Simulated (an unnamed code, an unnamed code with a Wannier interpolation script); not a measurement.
## Settings in Wannier-interpolated G0W0: ThS2 (Pnma)

Aim: vary the Wannier model and the GW settings for ThS2 (Pnma) and see what the interpolated bands lose.

Program: the unnamed code. Level of theory: maximally localised Wannier functions, LDA, plane waves, PAW. Results are calculated unless marked as measured.

### 1. The structure

Symmetry: Pnma, No. 62, orthorhombic system. The conventional cell has a = 7.263 Å, b = 4.267 Å, c = 8.617 Å, α = 90.00°, β = 90.00°, γ = 90.00°. Nearest to Th lie 9 S at 2.74 to 3.13 Å. Nearest to S lie 4 Th at 2.74 to 2.95 Å. Nearest to S lie 5 Th at 3.01 to 3.13 Å. Farther neighbours and most contacts between anions are not listed.

The cell and positions come from the Crystallography Open Database and are kept as given unless a step says otherwise. Spin-orbit coupling is left out unless a step names it. The default PAW set here is soft_2. Its files were made with PBE.

### 2. Wannier model on 4×8×4

Localised functions give a small Hamiltonian that interpolates between mesh points at no cost.

input.yaml reads:

```yaml
crystal:
  lattice:
    - [7.263, 0.0, 0.0]
    - [0.0, 4.267, 0.0]
    - [0.0, 0.0, 8.617]
  atoms:
    - { symbol: Th, position: [0.75, 0.75, 0.125] }
    - { symbol: Th, position: [0.25, 0.25, 0.875] }
    - { symbol: Th, position: [0.75, 0.25, 0.625] }
    - { symbol: Th, position: [0.25, 0.75, 0.375] }
    - { symbol: S, position: [0.15, 0.75, 0.068] }
    - { symbol: S, position: [0.85, 0.25, 0.932] }
    - { symbol: S, position: [0.35, 0.25, 0.568] }
    - { symbol: S, position: [0.65, 0.75, 0.432] }
    - { symbol: S, position: [0.535, 0.75, 0.82] }
    - { symbol: S, position: [0.465, 0.25, 0.18] }
    - { symbol: S, position: [0.965, 0.25, 0.32] }
    - { symbol: S, position: [0.035, 0.75, 0.68] }
kpoints:
  mp_grid: { grid: [2, 4, 2] }
hamiltonian:
  xc: lda
scf:
  occupations: { method: fixed }
  n_extra_bands: 142
output:
  wannier:
    kmesh: [4, 8, 4]
    projections: [{ species: S, l: p, shell: 3 }, { species: Th, l: f, shell: 5 }]
    minimise: true
    write_hr: true
    seedname: w
    conv_tol: 1.0e-07
    max_iter: 4000
    disentanglement:
      window: [5.59, 16.65]
      frozen_window: [5.59, 13.65]
      conv_tol: 1.0e-08
```

Launch:

```bash
$ dft run input.yaml --threads 16 --pin off --max-ram 27648MiB --backend cpu --events-out ev --progress --plain --runs-dir out
```

Numbers of over 12 decimals in the logs are rounded to 6 here.

The log of the run:

```text
Th: projections on atomic orbitals take those of the free atom [Xe 4f14 5d10] 5f0 6s2 6p6 6d2 7s2, of charge +0.00 (hamiltonian.pseudopotentials.projection_atoms); the dataset's partial waves leave at most 9.8e-5 of an orbital's norm unspanned inside its sphere
scf.n_extra_bands = 142 over 48 filled bands (N_el = 96.0): the run solves 190 bands
Engine: dft, aarch64-unknown-linux-gnu
Pseudopotentials: kind: paw
Pseudopotential: Th, paw, valence charge 12, recommended cutoff 420 eV (normal), Th.paw
Pseudopotential: S, paw, valence charge 6, recommended cutoff 420 eV (normal), S.paw
Functional definition: SPW92
  exchange = slater_x
  correlation = pw_c
Crystal: 12 atoms, lattice volume = 267.051 Å³
Basis set: ecut = 420 eV, 5207 PW (Γ)
Bands: 190, of which v1, the nominal top of the filled ones, is band 48 counted from 1 (47 counted from 0)
Symmetry: 8 space group operations
Space group: Pnma (ITA 62), of the structure as read, at distance tolerance 6.4e-5 Å
k-points: 12 of 16
Non-local potential: Th, projectors of the file, l = 0: 3, l = 1: 2, l = 2: 2, l = 3: 3
Non-local potential: S, projectors of the file, l = 0: 2, l = 1: 2, l = 2: 2
PAW form: soft (Blöchl's): semilocal exchange-correlation on the pseudo side does not see the compensation charge
PAW frozen core: Th, regenerated for the run's functional, and the local potential with it (the file was generated under x = pbe(κ = 0.804, μ = 0.219515), c = pbe(β = 0.066725))
PAW frozen core: S, regenerated for the run's functional, and the local potential with it (the file was generated under x = pbe(κ = 0.804, μ = 0.219515), c = pbe(β = 0.066725))
PAW one-centre angular grid: Th, 590 points (default); XC on 64 Gauss nodes
PAW one-centre angular grid: S, 110 points (default); XC on 64 Gauss nodes
Initial density: superposition of atomic densities (neutral atoms: chi_scale 0, normalization atom), corrected by the library's trained network
Initial wavefunctions: pseudopotential atomic-orbital guess
Functional: x = slater, c = lda
SCF iter   1: F=—  HF=-58470.323983 eV  |F-HF|=—  |Δ(HF+E_count)|=         —  Δρ=7.90e-3  dr2=1.10e-1  ethr=1.77e-3  ⟨swp⟩=4.1  Hψ=7492  notcnv=0  defer=1637
preconditioner: auto → Resta (q_TF=auto, 2.301 Å⁻¹)  ε∞=2.0  [insulator: Δε(μ)=0.476 eV  Ē_g=21.009 eV  n_scr=60 (ndim 8)  ℏωp=21.3 eV  f_vac=0.000  ε∞_Penn≈2.0]
SCF iter   2: F=—  HF=-58470.311391 eV  |F-HF|=—  |Δ(HF+E_count)|=   1.26e-2  Δρ=3.82e-3  dr2=1.46e-2  ethr=1.15e-4  ⟨swp⟩=2.0  Hψ=2658  notcnv=0  defer=1674
SCF iter   3: F=—  HF=-58470.312976 eV  |F-HF|=—  |Δ(HF+E_count)|=   1.58e-3  Δρ=1.82e-3  dr2=3.59e-3  ethr=1.52e-5  ⟨swp⟩=2.0  Hψ=891  notcnv=0  defer=1676
SCF iter   4: F=—  HF=-58470.313766 eV  |F-HF|=—  |Δ(HF+E_count)|=   7.90e-4  Δρ=1.73e-4  dr2=1.24e-4  ethr=3.74e-6  ⟨swp⟩=2.8  Hψ=980  notcnv=0  defer=1676
SCF iter   5: F=—  HF=-58470.313756 eV  |F-HF|=—  |Δ(HF+E_count)|=   1.01e-5  Δρ=5.50e-5  dr2=1.26e-5  ethr=1.29e-7  ⟨swp⟩=2.0  Hψ=1069  notcnv=0  defer=1637
SCF iter   6: F=—  HF=-58470.313518 eV  |F-HF|=—  |Δ(HF+E_count)|=   2.38e-4  Δρ=1.63e-5  dr2=4.34e-7  ethr=1.32e-8  ⟨swp⟩=2.0  Hψ=967  notcnv=0  defer=1636
SCF iter   7: F=-58470.313518 eV  HF=-58470.313518 eV  |F-HF|=9.70e-9  |Δ(HF+E_count)|=   1.25e-7  Δρ=3.87e-6  dr2=3.73e-8  ethr=1.04e-10  ⟨swp⟩=13.1  Hψ=18852  notcnv=0
SCF 1 converged in 7 iterations: F = -58470.313518 eV  dr2 = 3.73e-8
[...]
NSCF: frozen V_eff on 49 k-points
the Wannier pass solved 49 of the 128 points of its mesh, and has the states at the others by symmetry: states obtained by the crystal's operations at points that were solved too leave a residual of 8.37e-13 eV (read by the count's bands and the next), within 1.11e-5 eV
SCF converged after 7 iterations
Free energy (F): -58470.313518 eV
Harris-Foulkes:  -58470.313518 eV  (|F-HF|=9.70e-9)
Internal energy: -58470.313518 eV  (E = F + TS)
E sigma→0 (E₀):  -58470.313518 eV
Fermi energy:    10.935292 eV
--- Per-component energies (eV) ---
  E_band       = 5.588426
  E_kinetic    = 1767.589063
  E_local      = -2064.257872  (includes V_loc(G=0)·N_el)
  E_nonlocal   = 881.577645
  E_hartree    = 544.093422
  E_xc         = -2322.095278
  E_vxc        = -1426.147998  (∫ρ·V_xc dr)
  E_paw        = -51311.971604  (= ΣΔE_a)
  E_vpaw       = -241.360487  (= ΣTr[D̂ρ^β])
  E_aug_tail   = 0.000008  (compensation charges beyond the density's cutoff)
  E_ewald      = -5967.438001
  E_core_change = 2.189096  (= ΣΔE_core)
  E_smearing   = -0.000000  (= −TS)
  E_closure    = 0.000000  (closes the sum)
  Σ components = -58470.313518   (vs F -58470.313518, Δ=0.00e0)
--- Band table (eV; the first three rows and the last of 12) ---
  k-point 0: bands = [... 44 lower, 9.7849, 10.7034, 10.8610, 10.9353, 11.4505, 12.3619, 12.6618, 12.6872, ... 138 higher]
  k-point 1: bands = [... 44 lower, 10.0856, 10.0856, 10.5197, 10.5197, 11.9925, 11.9925, 12.5387, 12.5387, ... 138 higher]
  k-point 2: bands = [... 44 lower, 9.6973, 9.8374, 9.9541, 10.1883, 12.1284, 12.7919, 12.8841, 12.9845, ... 138 higher]
  k-point 11: bands = [... 44 lower, 10.0158, 10.0158, 10.0158, 10.0158, 12.9683, 12.9683, 12.9683, 12.9683, ... 138 higher]
Wannier search: line search 1 of at most 4000: gauge-dependent spread (as the search counts it) 23.5919694 Å², largest recent change 2.1e1 Å² and fall left 1.2e-1 Å² against conv_tol 1.0e-7 Å², 0 stops escaped
```

It took 68 s on 16 threads of Arm Neoverse V1, shared host; peak memory 4.9 GiB.

The column dr2 measures how far the density is from self-consistency, as an energy; F and HF (Harris–Foulkes) agree once it is small.

This step gave:

```yaml
gauge_invariant_spread: 123.8 Å²
diagonal_spread: 0.1975 Å²
off_diagonal_spread: 20.88 Å²
total_spread: 144.9 Å²
least_projectability: 0.01871
localisation_steps: 84
disentanglement_steps: 267
r_m_s_interpolation_error: 4.79e-4 eV
r_m_s_error_near_the_gap: 5.90e-4 eV
```

Near the gap the model misses directly solved bands by 0.6 meV r.m.s. and by 6 meV at most in the window tested. This tests the starting bands, not the corrections carried with them.

### 3. Wannier model on 2×4×2

Edit input.yaml of step 2 so:

```diff
@@ -27,3 +27,3 @@
   wannier:
-    kmesh: [4, 8, 4]
+    kmesh: [2, 4, 2]
     projections: [{ species: S, l: p, shell: 3 }, { species: Th, l: f, shell: 5 }]
```

The log of the run:

```text
[...]
Crystal: 12 atoms, lattice volume = 267.051 Å³
Basis set: ecut = 420 eV, 5207 PW (Γ)
Bands: 190, of which v1, the nominal top of the filled ones, is band 48 counted from 1 (47 counted from 0)
Symmetry: 8 space group operations
[...]
k-points: 12 of 16
[...]
SCF iter   1: F=—  HF=-58470.323983 eV  |F-HF|=—  |Δ(HF+E_count)|=         —  Δρ=7.90e-3  dr2=1.10e-1  ethr=1.77e-3  ⟨swp⟩=4.1  Hψ=7492  notcnv=0  defer=1637
[...]
SCF iter   7: F=-58470.313518 eV  HF=-58470.313518 eV  |F-HF|=9.70e-9  |Δ(HF+E_count)|=   1.25e-7  Δρ=3.87e-6  dr2=3.73e-8  ethr=1.04e-10  ⟨swp⟩=13.1  Hψ=18852  notcnv=0
SCF 1 converged in 7 iterations: F = -58470.313518 eV  dr2 = 3.73e-8
[...]
NSCF: frozen V_eff on 13 k-points
[...]
SCF converged after 7 iterations
Free energy (F): -58470.313518 eV
[...]
Internal energy: -58470.313518 eV  (E = F + TS)
E sigma→0 (E₀):  -58470.313518 eV
Fermi energy:    10.935292 eV
[...]
--- Band table (eV; the first three rows and the last of 12) ---
  k-point 0: bands = [... 44 lower, 9.7849, 10.7034, 10.8610, 10.9353, 11.4505, 12.3619, 12.6618, 12.6872, ... 138 higher]
  k-point 1: bands = [... 44 lower, 10.0856, 10.0856, 10.5197, 10.5197, 11.9925, 11.9925, 12.5387, 12.5387, ... 138 higher]
  k-point 2: bands = [... 44 lower, 9.6973, 9.8374, 9.9541, 10.1883, 12.1284, 12.7919, 12.8841, 12.9845, ... 138 higher]
  k-point 11: bands = [... 44 lower, 10.0158, 10.0158, 10.0158, 10.0158, 12.9683, 12.9683, 12.9683, 12.9683, ... 138 higher]
[...]
WARN: <dir> 132 periodic images of 132 elements of H(R) lie 4.88e-4 to 1.95e-3 Å beyond their element's nearest image, near the 9.77e-4 Å window within which an element is shared among its images; whether they share it moves the interpolated H(k) by 2.1e-2 eV (Frobenius norm, root mean square over the Brillouin zone); at the model's own mesh points H(k) does not change
```

Wall time 24 s (16 threads); peak memory 3.6 GiB; 4.2 min of CPU time.

Numbers from this step:

```yaml
gauge_invariant_spread: 107.8 Å²
diagonal_spread: 0.2321 Å²
off_diagonal_spread: 18.85 Å²
total_spread: 126.9 Å²
least_projectability: 0.02807
localisation_steps: 62
disentanglement_steps: 77
r_m_s_interpolation_error: 0.009573 eV
r_m_s_error_near_the_gap: 0.01112 eV
```

Near the gap the model misses directly solved bands by 11.1 meV r.m.s. and by 67 meV at most in the window tested. This tests the starting bands, not the corrections carried with them.

Frozen up to 2.72 eV; above it the model need not follow the bands. Electronic bands along the path, in eV, zero at the valence-band top; v1 is the highest filled band, c1 the lowest empty one:

```
    point     v4     v3     v2     v1    c1    c2    c3    c4
        Γ  -1.15  -0.23  -0.07   0.00  0.52  1.43  1.73  1.75
  halfway  -0.88  -0.60  -0.58  -0.17  0.86  1.46  1.69  1.85
        X  -1.25  -1.25  -0.54  -0.54  1.39  1.39  1.77  1.77
  halfway  -1.02  -1.02  -0.31  -0.31  1.74  1.74  2.12  2.12
        S  -0.91  -0.91  -0.91  -0.91  2.13  2.13  2.13  2.13
  halfway  -1.33  -1.33  -0.72  -0.72  1.99  2.00  2.13  2.14
        Y  -1.32  -1.32  -0.60  -0.60  1.86  1.86  2.11  2.11
  halfway  -1.24  -1.10  -0.98  -0.75  1.19  1.86  1.95  2.05
        Γ  -1.15  -0.23  -0.07   0.00  0.52  1.43  1.73  1.75
  halfway  -0.94  -0.41  -0.40  -0.16  0.72  1.28  1.65  1.71
        Z  -0.85  -0.85  -0.42  -0.42  1.06  1.06  1.60  1.60
  halfway  -1.10  -1.10  -0.51  -0.51  1.31  1.31  1.70  1.70
        U  -0.98  -0.98  -0.75  -0.75  1.64  1.64  1.75  1.75
  halfway  -0.80  -0.80  -0.61  -0.61  1.75  1.75  1.97  1.97
        R  -0.92  -0.92  -0.92  -0.92  2.03  2.03  2.03  2.03
  halfway  -0.98  -0.98  -0.91  -0.91  1.98  1.98  2.11  2.11
        T  -1.17  -1.17  -0.94  -0.94  2.01  2.01  2.06  2.06
  halfway  -1.07  -1.07  -0.65  -0.65  1.61  1.61  1.94  1.94
        Z  -0.85  -0.85  -0.42  -0.42  1.06  1.06  1.60  1.60
jump to X  -1.25  -1.25  -0.54  -0.54  1.39  1.39  1.77  1.77
  halfway  -1.14  -1.14  -0.61  -0.61  1.49  1.49  1.78  1.78
        U  -0.98  -0.98  -0.75  -0.75  1.64  1.64  1.75  1.75
jump to Y  -1.32  -1.32  -0.60  -0.60  1.86  1.86  2.11  2.11
  halfway  -1.44  -1.44  -0.74  -0.74  1.91  1.91  2.15  2.15
        T  -1.17  -1.17  -0.94  -0.94  2.01  2.01  2.06  2.06
jump to S  -0.91  -0.91  -0.91  -0.91  2.13  2.13  2.13  2.13
```

The same for Kohn-Sham, solved directly:

```
point     v4     v3     v2     v1    c1    c2    c3    c4
    Γ  -1.15  -0.23  -0.07   0.00  0.52  1.43  1.73  1.75
    X  -1.25  -1.25  -0.54  -0.54  1.39  1.39  1.77  1.77
    S  -0.91  -0.91  -0.91  -0.91  2.13  2.13  2.13  2.13
    Y  -1.32  -1.32  -0.60  -0.60  1.86  1.86  2.11  2.11
    Γ  -1.15  -0.23  -0.07   0.00  0.52  1.43  1.73  1.75
    Z  -0.85  -0.85  -0.42  -0.42  1.06  1.06  1.60  1.60
    U  -0.98  -0.98  -0.75  -0.75  1.64  1.64  1.75  1.75
    R  -0.92  -0.92  -0.92  -0.92  2.03  2.03  2.03  2.03
    T  -1.17  -1.17  -0.94  -0.94  2.01  2.01  2.06  2.06
    Z  -0.85  -0.85  -0.42  -0.42  1.06  1.06  1.60  1.60
    X  -1.25  -1.25  -0.54  -0.54  1.39  1.39  1.77  1.77
    U  -0.98  -0.98  -0.75  -0.75  1.64  1.64  1.75  1.75
    Y  -1.32  -1.32  -0.60  -0.60  1.86  1.86  2.11  2.11
    T  -1.17  -1.17  -0.94  -0.94  2.01  2.01  2.06  2.06
```

[end of part 1 of 2]

[Paths, hosts, dates, memory and timing lines, banners, echoed tables and standing remarks are left out of the program output.]

[Logs are printed without paths, hosts, clocks, repeated set-up lines and the standing remarks that a program may print on its own settings, such as how far it seeks lower states.]

[Runs of the session that timed out or met a known fault of the program may be left out.]

[Hosts, paths, dates, database ids (printed as entryN), source tags and the programs' standing remarks are cut or masked in the printed files.]
